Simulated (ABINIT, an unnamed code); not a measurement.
**YOF (P4/nmm): G0W0 on several meshes in ABINIT**

How does the mesh move the gap of YOF (P4/nmm)?

Calculated with ABINIT 10.8.3; LDA and many-body steps on it, plane waves.

## 1. The starting structure

Symmetry: P4/nmm, No. 129, tetragonal system. Conventional cell: a = 3.832 Å, b = 3.832 Å, c = 5.447 Å, α = 90.00°, β = 90.00°, γ = 90.00°. Nearest to Y lie 4 O at 2.24 Å and 4 F at 2.48 Å. Nearest to O lie 4 Y at 2.24 Å. F has 4 Y at 2.48 Å nearest. Farther neighbours and most contacts between anions are not listed.

The cell and positions are those that the Materials Project relaxed with its own functionals (PBE, PBE+U or r2SCAN), kept fixed.

## 2. Empty states on the mesh, 4×4×2 mesh, 288 bands

This step: ABINIT 10.8.3; DFT, LDA, plane waves, norm-conserving pseudopotentials.

The sums over transitions need many empty states on a uniform mesh; this step solves for them.

Contents of run.abi:

```
acell 3*1.0 Angstrom
rprim 
  3.832268950000 0.000000000000 0.000000000000
  0.000000000000 3.832268950000 0.000000000000
  0.000000000000 0.000000000000 5.446658780000
ntypat 3
znucl 39 8 9
natom 6
typat 1 1 2 2 3 3
xred 
  0.500000000000 0.000000000000 0.711475520000
  0.000000000000 0.500000000000 0.288524480000
  0.000000000000 0.000000000000 0.500000000000
  0.500000000000 0.500000000000 0.500000000000
  0.500000000000 0.500000000000 0.000000000000
  0.000000000000 0.000000000000 0.000000000000
pp_dirpath "pseudos"
pseudos "Y.upf, O.upf, F.upf"
ecut 36
ngkpt 4 4 2
nshiftk 1
shiftk 0 0 0
kptopt 1
chksymbreak 0
iscf -2
irdden 1
istwfk *1
nband 288
nbdbuf 26
tolwfr 1e-09
nstep 60
prtvol 0
indata_prefix "in"
outdata_prefix "out"
tmpdata_prefix "tmp"
```

Launch:

```sh
$ OMP_NUM_THREADS=1 mpirun -n 4 abinit run.abi > log
```

Numbers of over 12 decimals in the logs are rounded to 6 here.

What it wrote:

```text
.Version 10.8.3 of ABINIT. v10.8.2 released Aug 2026.

 Symmetries : space group P4/n m m (#129); Bravais tP (primitive tetrag.)
[... echo of the input left out ...]
== DATASET  1 ==================================================================
-   mpi_nproc: 4, omp_nthreads: 1 (-1 if OMP is not activated)

--- !DatasetInfo
iteration_state: {dtset: 1, }
dimensions: {natom: 6, nkpt: 12, mband: 288, nsppol: 1, nspinor: 1, nspden: 1, mpw: 5612, }
cutoff_energies: {ecut:  36.0, pawecutdg:  -1.0, }
[...]
4.40294    4.40629    4.40629    4.43490    4.43490    4.43561    4.47740    4.48444
   4.50186    4.50570    4.51744    4.52447    4.52678    4.53836    4.54826    4.55267
 prteigrs : prtvol=0 or 1, do not print more k-points.

== END DATASET(S) ==============================================================
================================================================================

 -outvars: echo values of variables after computation  --------
            nband         288
             nkpt          12
          spgroup         129
 [... the other variables as echoed above ...]

 Calculation completed.
```

Elapsed: 3.7 min, on 4 MPI ranks of Intel Xeon Platinum 8559C (Emerald Rapids), shared host; peak memory 0.69 GiB; 15 min of CPU time.

Numbers from this step:

```yaml
gap: 4.823 eV
k_of_the_valence_top: 0.25, 0.25, 0.5
k_of_the_conduction_bottom: 0, 0, 0
least_direct_gap: 5.073 eV
k_points_computed: 12
lowest_point_of_the_top_converged_band_above_the_valence_top: 108.1832 eV
```

On this mesh the gap is 4.823 eV.

The density comes from a self-consistent run that is not shown.

## 3. Screening, 4×4×2 mesh, 121 bands, screening to 141.5 eV

The RPA dielectric matrix is built and inverted for each q.

This step: RPA screening on LDA, plane waves, norm-conserving pseudopotentials.

run.abi: that of step 2 with these lines changed.

```diff
@@ -24,10 +24,11 @@
 chksymbreak 0
-iscf -2
-irdden 1
 istwfk *1
-nband 288
-nbdbuf 26
-tolwfr 1e-09
-nstep 60
-prtvol 0
+occopt 1
+irdwfk 1
+optdriver 3
+nband 121
+ecuteps 5.2
+inclvkb 2
+awtr 1
+symchi 1
 indata_prefix "in"
```

What it wrote:

```text
.Version 10.8.3 of ABINIT. v10.8.2 released Aug 2026.

 Symmetries : space group P4/n m m (#129); Bravais tP (primitive tetrag.)
[... echo of the input left out ...]
== DATASET  1 ==================================================================
-   mpi_nproc: 4, omp_nthreads: 1 (-1 if OMP is not activated)

--- !DatasetInfo
iteration_state: {dtset: 1, }
dimensions: {natom: 6, nkpt: 12, mband: 121, nsppol: 1, nspinor: 1, nspden: 1, mpw: 5612, }
cutoff_energies: {ecut:  36.0, pawecutdg:  -1.0, }
electrons: {nelect:   4.80000000E+01, charge:   0.00000000E+00, occopt:   1.00000000E+00, tsmear:   1.00000000E-02, }

 SCREENING: Calculation of the susceptibility and dielectric matrices

 Based on a program developped by R.W. Godby, V. Olevano, G. Onida, and L. Reining.
 Incorporated in ABINIT by V. Olevano, G.-M. Rignanese, and M. Torrent.
.Using double precision arithmetic ; gwpc =  8

[... cell and pseudopotentials left out ...]
--------------------------------------------------------------------------------

 ==== K-mesh for the wavefunctions ====
 Number of points in the irreducible wedge :    12
[... list of points left out ...]
 Together with 16 symmetry operations and time-reversal symmetry
 yields    32 points in the full Brillouin Zone.

 ==== Q-mesh for the screening function ====
 Number of points in the irreducible wedge :    12
[... list of points left out ...]
 Together with 16 symmetry operations and time-reversal symmetry
 yields    32 points in the full Brillouin Zone.

 setmesh: FFT mesh size selected  =    30x   30x   40
          total number of points  =        36000

 vcoul_init : cutoff-mode = AUXILIARY_FUNCTION
 q-points for optical limit:   1
     1)      0.000010    0.000020    0.000030

- screening: taking advantage of time-reversal symmetry
- Maximum band index for partially occupied states nbvw = 24
- Remaining bands to be divided among processors   nbcw = 97
- Number of bands treated by each node ~24

 Number of electrons calculated from density =   48.0000; Expected =   48.0000
 average of density, n =  0.088921
 r_s =    1.3899
 omega_plasma =   28.7645 [eV]

 calculating chi0 at frequencies [eV] :
  1    0.000000E+00    0.000000E+00
  2    0.000000E+00    2.876450E+01

--------------------------------------------------------------------------------
  q-point number  1        q = ( 0.000000, 0.000000, 0.000000) [r.l.u.]
--------------------------------------------------------------------------------
[... chi0 elements left out ...]
 For q-point:  0.000010 0.000020 0.000030
  dielectric constant =   3.2766
  dielectric constant without local fields =   3.6263

  Average fulfillment of the sum rule on Im[epsilon] for q-point    1 :     58.90  [%]
[... wings left out ...]
  q-point number  2        q = ( 0.250000, 0.000000, 0.000000) [r.l.u.]
--------------------------------------------------------------------------------
[... chi0 elements left out ...]
  Average fulfillment of the sum rule on Im[epsilon] for q-point    2 :     69.34  [%]

 [... 10 further q-points ...]
```

Run time: 1.7 min. Hardware: 4 MPI ranks; peak memory 1.9 GiB.

This step gave:

- ε∞ with local fields, on this mesh, along the program's q direction: 3.277
- the same without local fields: 3.626
- plasma frequency: 28.76 eV
- plane waves in the screening matrix: 319

Local fields lower ε∞ by 10 %. On a Γ-centred mesh this coarse the value itself is usually too large, while a short band sum pulls it down.

## 4. 4×4×2

The self-energy is evaluated for the states that the input lists, and the levels follow from it, in one-shot runs by the linearised quasiparticle equation.

This step: G0W0 on LDA, plane waves, norm-conserving pseudopotentials.

run.abi: that of step 3 with these lines changed.

```diff
@@ -27,8 +27,17 @@
 irdwfk 1
-optdriver 3
+optdriver 4
 nband 121
+gwcalctyp 0
+ecutsigx 36
+symsigma 1
+nkptgw 2
+kptgw 
+  0.2500000000 0.2500000000 0.5000000000
+  0.0000000000 0.0000000000 0.0000000000
+bdgw 
+  23 26
+  23 26
 ecuteps 5.2
-inclvkb 2
-awtr 1
-symchi 1
+irdscr 1
+ppmodel 1
 indata_prefix "in"
```

What it wrote:

```text
.Version 10.8.3 of ABINIT. v10.8.2 released Aug 2026.

 Symmetries : space group P4/n m m (#129); Bravais tP (primitive tetrag.)
[... echo of the input left out ...]
== DATASET  1 ==================================================================
-   mpi_nproc: 4, omp_nthreads: 1 (-1 if OMP is not activated)

--- !DatasetInfo
iteration_state: {dtset: 1, }
dimensions: {natom: 6, nkpt: 12, mband: 121, nsppol: 1, nspinor: 1, nspden: 1, mpw: 5612, }
cutoff_energies: {ecut:  36.0, pawecutdg:  -1.0, }
electrons: {nelect:   4.80000000E+01, charge:   0.00000000E+00, occopt:   1.00000000E+00, tsmear:   1.00000000E-02, }

 SIGMA: Calculation of the GW corrections

 Based on a program developped by R.W. Godby, V. Olevano, G. Onida, and L. Reining.
 Incorporated in ABINIT by V. Olevano, G.-M. Rignanese, and M. Torrent.
.Using double precision arithmetic ; gwpc =  8

[... cell and pseudopotentials left out ...]
--------------------------------------------------------------------------------

 ==== K-mesh for the wavefunctions ====
 Number of points in the irreducible wedge :    12
[... list of points left out ...]
 Together with 16 symmetry operations and time-reversal symmetry
 yields    32 points in the full Brillouin Zone.

 ==== Q-mesh for screening function ====
 Number of points in the irreducible wedge :    12
[... list of points left out ...]
 Together with 16 symmetry operations and time-reversal symmetry
 yields    32 points in the full Brillouin Zone.

 vcoul_init : cutoff-mode = AUXILIARY_FUNCTION
 q-points for optical limit:   1
     1)      0.000010    0.000020    0.000030
 setmesh: FFT mesh size selected  =    40x   40x   60
          total number of points  =        96000

 Number of electrons calculated from density =   48.0000; Expected =   48.0000
 average of density, n =  0.088921
 r_s =    1.3899
 omega_plasma =   28.7645 [eV]

 === KS Band Gaps ===
  >>>> For spin  1
   Minimum direct gap =   5.0731 [eV], located at k-point      :   0.0000  0.0000  0.0000
   Fundamental gap    =   4.8227 [eV], Top of valence bands at :   0.2500  0.2500  0.5000
                                       Bottom of conduction at :   0.0000  0.0000  0.0000
 SIGMA fundamental parameters:
 PLASMON POLE MODEL  1
 number of plane-waves for SigmaX                 5511
 number of plane-waves for SigmaC and W            319
 number of plane-waves for wavefunctions          5511
 number of bands                                   121
 number of independent spin polarizations            1
 number of spinorial components                      1
 number of k-points in IBZ                          12
 number of q-points in IBZ                          12
 number of symmetry operations                      16
 number of k-points in BZ                           32
 number of q-points in BZ                           32
 number of frequencies for dSigma/dE                 9
 frequency step for dSigma/dE [eV]                0.25
 number of omega for Sigma on real axis              0
 max omega for Sigma on real axis  [eV]           0.00
 zcut for avoiding poles [eV]                     0.10

 EPSILON^-1 parameters (SCR file):
 dimension of the eps^-1 matrix on file            319
 dimension of the eps^-1 matrix used               319
 number of plane-waves for wavefunctions          5511
 number of bands                                   121
 number of q-points in IBZ                          12
 number of frequencies                               2
 number of real frequencies                          1
 number of imag frequencies                          1

 matrix elements of self-energy operator (all in [eV])

 Perturbative Calculation

--- !SelfEnergy_ee
iteration_state: {dtset: 1, }
kpoint     : [   0.250,    0.250,    0.500, ]
spin       : 1
KS_gap     :    5.391
QP_gap     :    7.665
Delta_QP_KS:    2.274
data: !SigmaeeData |
     Band     E0 <VxcDFT>   SigX SigC(E0)      Z dSigC/dE  Sig(E)    E-E0       E
       23   3.641 -18.933 -24.535   4.655   0.797  -0.255 -19.687  -0.755   2.886
       24   5.082 -19.753 -24.953   4.517   0.798  -0.254 -20.298  -0.545   4.537
       25  10.473 -12.622  -6.982  -3.618   0.855  -0.169 -10.892   1.729  12.202
       26  11.124 -13.739  -7.725  -3.741   0.848  -0.179 -11.811   1.928  13.052

--- !SelfEnergy_ee
iteration_state: {dtset: 1, }
kpoint     : [   0.000,    0.000,    0.000, ]
spin       : 1
KS_gap     :    5.073
QP_gap     :    6.910
Delta_QP_KS:    1.837
data: !SigmaeeData |
     Band     E0 <VxcDFT>   SigX SigC(E0)      Z dSigC/dE  Sig(E)    E-E0       E
       23   4.831 -19.284 -24.430   4.439   0.799  -0.252 -19.849  -0.564   4.267
       24   4.831 -19.284 -24.430   4.439   0.799  -0.252 -19.849  -0.564   4.267
       25   9.904 -10.716  -5.706  -3.539   0.865  -0.156  -9.444   1.273  11.177
       26  10.613 -13.462  -7.976  -3.397   0.847  -0.181 -11.693   1.769  12.382

== END DATASET(S) ==============================================================
================================================================================

 -outvars: echo values of variables after computation  --------
           etotal      0.0000000000E+00
            nband         121
             nkpt          12
          spgroup         129
 [... the other variables as echoed above ...]

 Calculation completed.
```

The job ended after 20 s (4 MPI ranks; peak memory 1.6 GiB).

Numbers from this step:

| Item | Value |
| --- | --- |
| G0W0 gap on the points computed | 6.64 eV |
| starting gap on the mesh | 4.823 eV |
| k of the valence top | 0.25, 0.25, 0.5 |
| k of the conduction bottom | 0, 0, 0 |
| Z at the valence top | 0.798 |
| Z at the conduction bottom | 0.865 |
| least direct G0W0 gap on the computed points | 6.910 eV |

The gap on the mesh goes from 4.82 eV to 6.64 eV, a correction of +1.82 eV.

## 5. Empty states on the mesh, 2×2×2 mesh, 133 bands

This step: DFT, LDA, plane waves, norm-conserving pseudopotentials.

run.abi: that of step 4 with these lines changed.

```diff
@@ -19,3 +19,3 @@
 ecut 36
-ngkpt 4 4 2
+ngkpt 2 2 2
 nshiftk 1
@@ -24,20 +24,10 @@
 chksymbreak 0
+iscf -2
+irdden 1
 istwfk *1
-occopt 1
-irdwfk 1
-optdriver 4
-nband 121
-gwcalctyp 0
-ecutsigx 36
-symsigma 1
-nkptgw 2
-kptgw 
-  0.2500000000 0.2500000000 0.5000000000
-  0.0000000000 0.0000000000 0.0000000000
-bdgw 
-  23 26
-  23 26
-ecuteps 5.2
-irdscr 1
-ppmodel 1
+nband 133
+nbdbuf 12
+tolwfr 1e-09
+nstep 60
+prtvol 0
 indata_prefix "in"
```

What it wrote:

```text
.Version 10.8.3 of ABINIT. v10.8.2 released Aug 2026.

 Symmetries : space group P4/n m m (#129); Bravais tP (primitive tetrag.)
[... echo of the input left out ...]
== DATASET  1 ==================================================================
-   mpi_nproc: 4, omp_nthreads: 1 (-1 if OMP is not activated)

--- !DatasetInfo
iteration_state: {dtset: 1, }
dimensions: {natom: 6, nkpt: 6, mband: 133, nsppol: 1, nspinor: 1, nspden: 1, mpw: 5612, }
cutoff_energies: {ecut:  36.0, pawecutdg:  -1.0, }
[...]
2.06931    2.17760    2.21029    2.33778    2.35057    2.35057    2.35651    2.35651
   2.36842    2.36852    2.36852    2.40648    2.41519    2.41637    2.44243    2.44243
   2.44965    2.47429    2.47709    2.47710    2.47751
 prteigrs : prtvol=0 or 1, do not print more k-points.

== END DATASET(S) ==============================================================
================================================================================

 -outvars: echo values of variables after computation  --------
            nband         133
             nkpt           6
          spgroup         129
 [... the other variables as echoed above ...]

 Calculation completed.
```

The job ended after 48 s (4 MPI ranks; peak memory 0.39 GiB; 3.2 min of CPU time).

Numbers from this step:

- gap: 4.954 eV
- k of the valence top: 0, 0, 0.5
- k of the conduction bottom: 0, 0, 0
- least direct gap: 5.073 eV
- k points computed: 6
- lowest point of the top converged band, above the valence top: 58.1763 eV

On this mesh the gap is 4.954 eV.

## 6. Screening, 2×2×2 mesh, 121 bands, screening to 141.5 eV

This step: RPA screening on LDA, plane waves, norm-conserving pseudopotentials.

run.abi: that of step 5 with these lines changed.

```diff
@@ -24,10 +24,11 @@
 chksymbreak 0
-iscf -2
-irdden 1
 istwfk *1
-nband 133
-nbdbuf 12
-tolwfr 1e-09
-nstep 60
-prtvol 0
+occopt 1
+irdwfk 1
+optdriver 3
+nband 121
+ecuteps 5.2
+inclvkb 2
+awtr 1
+symchi 1
 indata_prefix "in"
```

What it wrote:

```text
.Version 10.8.3 of ABINIT. v10.8.2 released Aug 2026.

 Symmetries : space group P4/n m m (#129); Bravais tP (primitive tetrag.)
[... echo of the input left out ...]
== DATASET  1 ==================================================================
-   mpi_nproc: 4, omp_nthreads: 1 (-1 if OMP is not activated)

--- !DatasetInfo
iteration_state: {dtset: 1, }
dimensions: {natom: 6, nkpt: 6, mband: 121, nsppol: 1, nspinor: 1, nspden: 1, mpw: 5612, }
cutoff_energies: {ecut:  36.0, pawecutdg:  -1.0, }
electrons: {nelect:   4.80000000E+01, charge:   0.00000000E+00, occopt:   1.00000000E+00, tsmear:   1.00000000E-02, }

 SCREENING: Calculation of the susceptibility and dielectric matrices

 Based on a program developped by R.W. Godby, V. Olevano, G. Onida, and L. Reining.
 Incorporated in ABINIT by V. Olevano, G.-M. Rignanese, and M. Torrent.
.Using double precision arithmetic ; gwpc =  8

[... cell and pseudopotentials left out ...]
--------------------------------------------------------------------------------

 ==== K-mesh for the wavefunctions ====
 Number of points in the irreducible wedge :     6
[... list of points left out ...]
 Together with 16 symmetry operations and time-reversal symmetry
 yields     8 points in the full Brillouin Zone.

 ==== Q-mesh for the screening function ====
 Number of points in the irreducible wedge :     6
[... list of points left out ...]
 Together with 16 symmetry operations and time-reversal symmetry
 yields     8 points in the full Brillouin Zone.

 setmesh: FFT mesh size selected  =    30x   30x   40
          total number of points  =        36000

 vcoul_init : cutoff-mode = AUXILIARY_FUNCTION
 q-points for optical limit:   1
     1)      0.000010    0.000020    0.000030

- screening: taking advantage of time-reversal symmetry
- Maximum band index for partially occupied states nbvw = 24
- Remaining bands to be divided among processors   nbcw = 97
- Number of bands treated by each node ~24

 Number of electrons calculated from density =   48.0000; Expected =   48.0000
 average of density, n =  0.088921
 r_s =    1.3899
 omega_plasma =   28.7645 [eV]

 calculating chi0 at frequencies [eV] :
  1    0.000000E+00    0.000000E+00
  2    0.000000E+00    2.876450E+01

--------------------------------------------------------------------------------
  q-point number  1        q = ( 0.000000, 0.000000, 0.000000) [r.l.u.]
--------------------------------------------------------------------------------
[... chi0 elements left out ...]
 For q-point:  0.000010 0.000020 0.000030
  dielectric constant =   3.4587
  dielectric constant without local fields =   3.8094

  Average fulfillment of the sum rule on Im[epsilon] for q-point    1 :     58.90  [%]
[... wings left out ...]
  q-point number  2        q = ( 0.500000, 0.000000, 0.000000) [r.l.u.]
--------------------------------------------------------------------------------
[... chi0 elements left out ...]
  Average fulfillment of the sum rule on Im[epsilon] for q-point    2 :     64.38  [%]

 [... 4 further q-points ...]
```

The job ended after 24 s (4 MPI ranks; peak memory 1.2 GiB; 96 s of CPU time).

Numbers from this step:

- ε∞ with local fields, on this mesh, along the program's q direction: 3.459
- the same without local fields: 3.809
- plasma frequency: 28.76 eV
- plane waves in the screening matrix: 319

[end of part 1 of 2]

[Paths, hosts, dates, memory and timing lines, banners, echoed tables and standing remarks are left out of the program output.]

[Logs are printed without paths, hosts, clocks, repeated set-up lines and the standing remarks that a program may print on its own settings, such as how far it seeks lower states.]

[Runs of the session that timed out or met a known fault of the program may be left out.]

[Hosts, paths, dates, database ids (printed as entryN), source tags and the programs' standing remarks are cut or masked in the printed files.]

[G0W0 gaps are taken among the corrected bands and points alone; a level outside them can change the order at an edge.]

[Where the unnamed code stands beside ABINIT at settings called matched, ABINIT's density can come from a denser mesh and the files from another edition; pairs whose starting gaps differed by over 0.03 eV were left out, so agreement reads better than it is.]
